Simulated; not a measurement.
# SnS (F-43m): phonons and vibrational spectra, part 2 of 2

Aim: the vibrations of SnS (F-43m), their spectra, and whether the structure is stable.

DFT PBEsol, scalar-relativistic, plane waves, PAW; PAW set soft_1.

So far. Step 4 (Tight relaxation): The forces vanish by symmetry and the pressure is -0.007 GPa, within the tolerances set. The cell now holds 33.05 Å³/atom. Step 5 (Zone-centre response): Before it was imposed, the acoustic sum rule was missed by 2.1e-5 eV/Å². Small misses are needed for a sound result but don't prove that mesh and cutoff are converged. The lowest optical mode is real, 153 cm⁻¹. The relaxed cell has a = 6.419 Å (conventional setting).

### Step 6. The dispersion (continued)

The partial phonon density of states has structure finer than the step of the table below, so its rows give means over 10 cm⁻¹, whole bins alone (the curve runs from -130 to 215 cm⁻¹). Peaks (cm⁻¹: height): S -105.8: 0.0282, -86.3: 0.0236, -66.7: 0.02, 130.7: 0.0141, 189.3: 0.0690; Sn -29.8: 0.0160, 85.2: 0.0625, 111.2: 0.0621.

Phonopy on the run's constants, 15x15x15 mesh, Gaussian sigma 2.5 cm-1. Interpolated from a 4×4×4 q mesh. Table of partial phonon density of states by wavenumber; means over each step; values in 1/cm⁻¹/cell:

| wavenumber (cm⁻¹) | S | Sn |
| --- | --- | --- |
| -120 | 0.00277 | 5.4e-5 |
| -110 | 0.0168 | 7.4e-4 |
| -100 | 0.0216 | 0.00158 |
| -90 | 0.0183 | 0.00256 |
| -80 | 0.0133 | 0.00277 |
| -70 | 0.0170 | 0.00634 |
| -60 | 0.0118 | 0.00644 |
| -50 | 0.0136 | 0.0121 |
| -40 | 0.00936 | 0.0120 |
| -30 | 0.00754 | 0.0140 |
| -20 | 0.00196 | 0.00480 |
| -10 | 5.2e-4 | 0.00166 |
| 0 | 1.1e-4 | 4.0e-4 |
| 10 | 5.3e-5 | 1.8e-4 |
| 20 | 1.0e-4 | 3.7e-4 |
| 30 | 2.1e-4 | 7.7e-4 |
| 40 | 4.2e-4 | 0.00157 |
| 50 | 6.9e-4 | 0.00258 |
| 60 | 0.00103 | 0.00390 |
| 70 | 0.00145 | 0.00657 |
| 80 | 0.00374 | 0.0402 |
| 90 | 0.00758 | 0.0480 |
| 100 | 0.00803 | 0.0310 |
| 110 | 0.0111 | 0.0517 |
| 120 | 0.0125 | 0.0196 |
| 130 | 0.0136 | 0.00956 |
| 140 | 0.0108 | 0.00523 |
| 150 | 0.00549 | 0.00191 |
| 160 | 5.8e-4 | 1.6e-4 |
| 170 | 0.00150 | 3.9e-4 |
| 180 | 0.0220 | 0.00424 |
| 190 | 0.0553 | 0.00577 |
| 200 | 0.00916 | 1.0e-3 |
| 210 | 1.6e-5 | 1.7e-6 |

Second derivatives of the energy by pair, one row for each kind of neighbour of each atom listed. Each entry sums the pair over the periodic images of the supercell that the q mesh stands for, and in a polar crystal it holds the long-range dipole part too. Force constants by pair, by row:

| atom | neighbour | distance (Å) | third of the trace (eV/Å²) | along the pair's line (eV/Å²) |
| --- | --- | --- | --- | --- |
| Sn1 | itself | 0 | 3.555 | – |
| Sn1 | S | 2.779 | -0.619 | -1.309 |
| Sn1 | Sn | 4.539 | -0.0683 | -0.4992 |
| Sn1 | S | 5.322 | -0.0299 | 0.067 |
| Sn1 | Sn | 6.419 | -0.0778 | -0.0775 |
| Sn1 | S | 6.995 | 0.056 | 0.0904 |
| S2 | itself | 0 | 1.305 | – |
| S2 | Sn | 2.779 | -0.619 | -1.309 |
| S2 | S | 4.539 | 0.1146 | -0.268 |
| S2 | Sn | 5.322 | -0.0299 | 0.067 |
| S2 | S | 6.419 | -0.089 | -0.1548 |
| S2 | Sn | 6.995 | 0.056 | 0.0904 |

Symmetry leaves 8 wavevectors to solve. The lowest mode among them, the acoustic zeros apart, lies at q = (0, -0.5, -0.5) and is imaginary, 120.4i cm⁻¹, so the energy falls along it.

### Step 7. The same by displaced supercells

Finite displacements in a 2×2×2 supercell give force constants from forces alone. They are exact at the wavevectors that the supercell holds, where they check the linear-response result.

Input file input.yaml:

```yaml
crystal:
  lattice:
    - [0.0, 3.209302437, 3.209302437]
    - [3.209302437, 0.0, 3.209302437]
    - [3.209302437, 3.209302437, 0.0]
  atoms:
    - { symbol: Sn, position: [0.0, 0.0, 0.0] }
    - { symbol: S, position: [0.75, 0.75, 0.75] }
kpoints:
  mp_grid: { grid: [12, 12, 12] }
hamiltonian:
  xc: pbesol
  pseudopotentials: { kind: paw, paw: { folder: soft_1 }, xc_functional: pbe }
scf:
  occupations: { method: methfessel_paxton, width: 0.2 }
output:
  eigenvalues: true
phonons:
  method: fd
  supercell: [2, 2, 2]
  temperatures: { t_max: 1000, t_step: 50 }
  qpath:
    path:
      - [[0.0, 0.0, 0.0], [-0.5, -0.5, 0.0], [-0.375, -0.375, 0.25]]
      - [[-0.375, 0.0, 0.375], [0.0, 0.0, 0.0], [0.0, 0.0, 0.5], [-0.5, -0.25, 0.25], [-0.5, -0.5, 0.0]]
    npoints: 10
```

On the command line:

```
$ dft run input.yaml --threads 4 --pin off --max-ram 10240MiB --backend cpu --events-out ev --progress --plain --runs-dir out
```

Run time: 2.4 min. Hardware: 4 threads of Arm Neoverse V1, shared host; peak memory 2.4 GiB.

Numbers from this step:

```
atoms in the supercell                                  : 16
sum-rule residual before enforcement                    : 4.23e-4 eV/Å²
highest frequency on the path or at a solved wavevector : 186.3 cm⁻¹
```

Interpolated from a 2×2×2 supercell. The phonon branches at the labelled points (cm⁻¹):

| point | branch 1 | branch 2 | branch 3 | branch 4 | branch 5 | branch 6 |
| --- | --- | --- | --- | --- | --- | --- |
| Γ | 0 | 0 | 0 | 153 | 153 | 153 |
| halfway | -36 | -36 | 83 | 113 | 113 | 177 |
| X | -120 | -120 | 77 | 77 | 102 | 186 |
| halfway | -112 | -106 | 78 | 81 | 103 | 180 |
| U | -90 | -59 | 83 | 89 | 106 | 163 |
| jump to K | -90 | -59 | 83 | 89 | 106 | 163 |
| halfway | -29 | 38 | 84 | 135 | 138 | 155 |
| Γ | 0 | 0 | 0 | 153 | 153 | 153 |
| halfway | -17 | -17 | 84 | 143 | 143 | 159 |
| L | -30 | -30 | 102 | 133 | 133 | 176 |
| halfway | -62 | 47 | 90 | 108 | 129 | 151 |
| W | -111 | 61 | 94 | 101 | 116 | 127 |
| halfway | -116 | -78 | 80 | 84 | 103 | 172 |
| X | -120 | -120 | 77 | 77 | 102 | 186 |

Tetrahedra on a 18×18×18 mesh, mean over bins of 5 cm-1. Interpolated from a 2×2×2 supercell. The phonon density of states by wavenumber; read off at these points:

| wavenumber (cm⁻¹) | phonon density of states (1/cm⁻¹/cell) |
| --- | --- |
| -122 | 1.0e-5 |
| -112 | 0.00637 |
| -108 | 0.00978 |
| -98 | 0.0098 |
| -88 | 0.0103 |
| -82 | 0.0103 |
| -72 | 0.0110 |
| -62 | 0.0118 |
| -58 | 0.0123 |
| -48 | 0.0143 |
| -38 | 0.0170 |
| -32 | 0.0189 |
| -22 | 0.0149 |
| -12 | 0.0115 |
| -8 | 0.0095 |
| 2 | 0.00914 |
| 12 | 0.00975 |
| 18 | 0.00912 |
| 28 | 0.00953 |
| 38 | 0.0100 |
| 48 | 0.0117 |
| 52 | 0.0130 |
| 62 | 0.00215 |
| 72 | 0.00353 |
| 78 | 0.0149 |
| 88 | 0.0929 |
| 98 | 0.0429 |
| 102 | 0.0433 |
| 112 | 0.0312 |
| 122 | 0.0348 |
| 128 | 0.0428 |
| 132 | 0.0586 |
| 138 | 0.0294 |
| 148 | 0.0241 |
| 152 | 0.022 |
| 162 | 0.0409 |
| 172 | 0.0203 |
| 178 | 0.0125 |
| 188 | 6.2e-4 |

At Γ the two methods differ by at most 0.0 cm⁻¹.

### Step 8. Results

- space group after relaxation (within 0.01 Å): F-43m
- volume per atom: 33.1 Å³
- electronic character: no gap on this mesh
- highest optical mode at the zone centre (no LO-TO term): 153 cm⁻¹
- lowest optical zone-centre mode: 153 cm⁻¹
- lowest mode on the q mesh (acoustic modes at Γ apart): -120 cm⁻¹
- highest frequency on the path or at a solved wavevector: 200 cm⁻¹
- imaginary modes on the 4×4×4 q mesh: yes

Modes are clearly imaginary (beyond 10i cm⁻¹) at 7 of the 8 irreducible wavevectors, most at q = (0, -0.5, -0.5) (120.4i cm⁻¹), so this structure is not a minimum of the energy. The optical modes at Γ form one degenerate level at 153 cm⁻¹. The highest mode in this list at Γ, 152.9 cm⁻¹, is mostly motion of S (79 % of the kinetic energy). Finite displacements and linear response differ by 0.0 cm⁻¹ in the highest zone-centre mode. Where the functional closes the gap at Γ, the partly filled states at that one point of a Γ-centred mesh soften the zone-centre modes by up to a few per cent. With no gap, or one that is small against the smearing, the frequencies hang on the k mesh and the smearing, most of all near Kohn anomalies. A semilocal functional can close a gap that the real compound would have, so the metallic treatment may be an artefact of the level. Spin-orbit coupling is left out, which can matter for the heavy elements here. The PAW files were made for PBE and serve the other functionals too. A phonon run warned that its eigensolver left some bands unconverged in a pass. These are harmonic frequencies at zero temperature: anharmonic shifts, linewidths and thermal expansion are left out.

[Logs are printed without paths, hosts, clocks, repeated set-up lines and the standing remarks that a program may print on its own settings, such as how far it seeks lower states.]

[Hosts, paths, dates, database ids (printed as entryN), source tags and the programs' standing remarks are cut or masked in the printed files.]
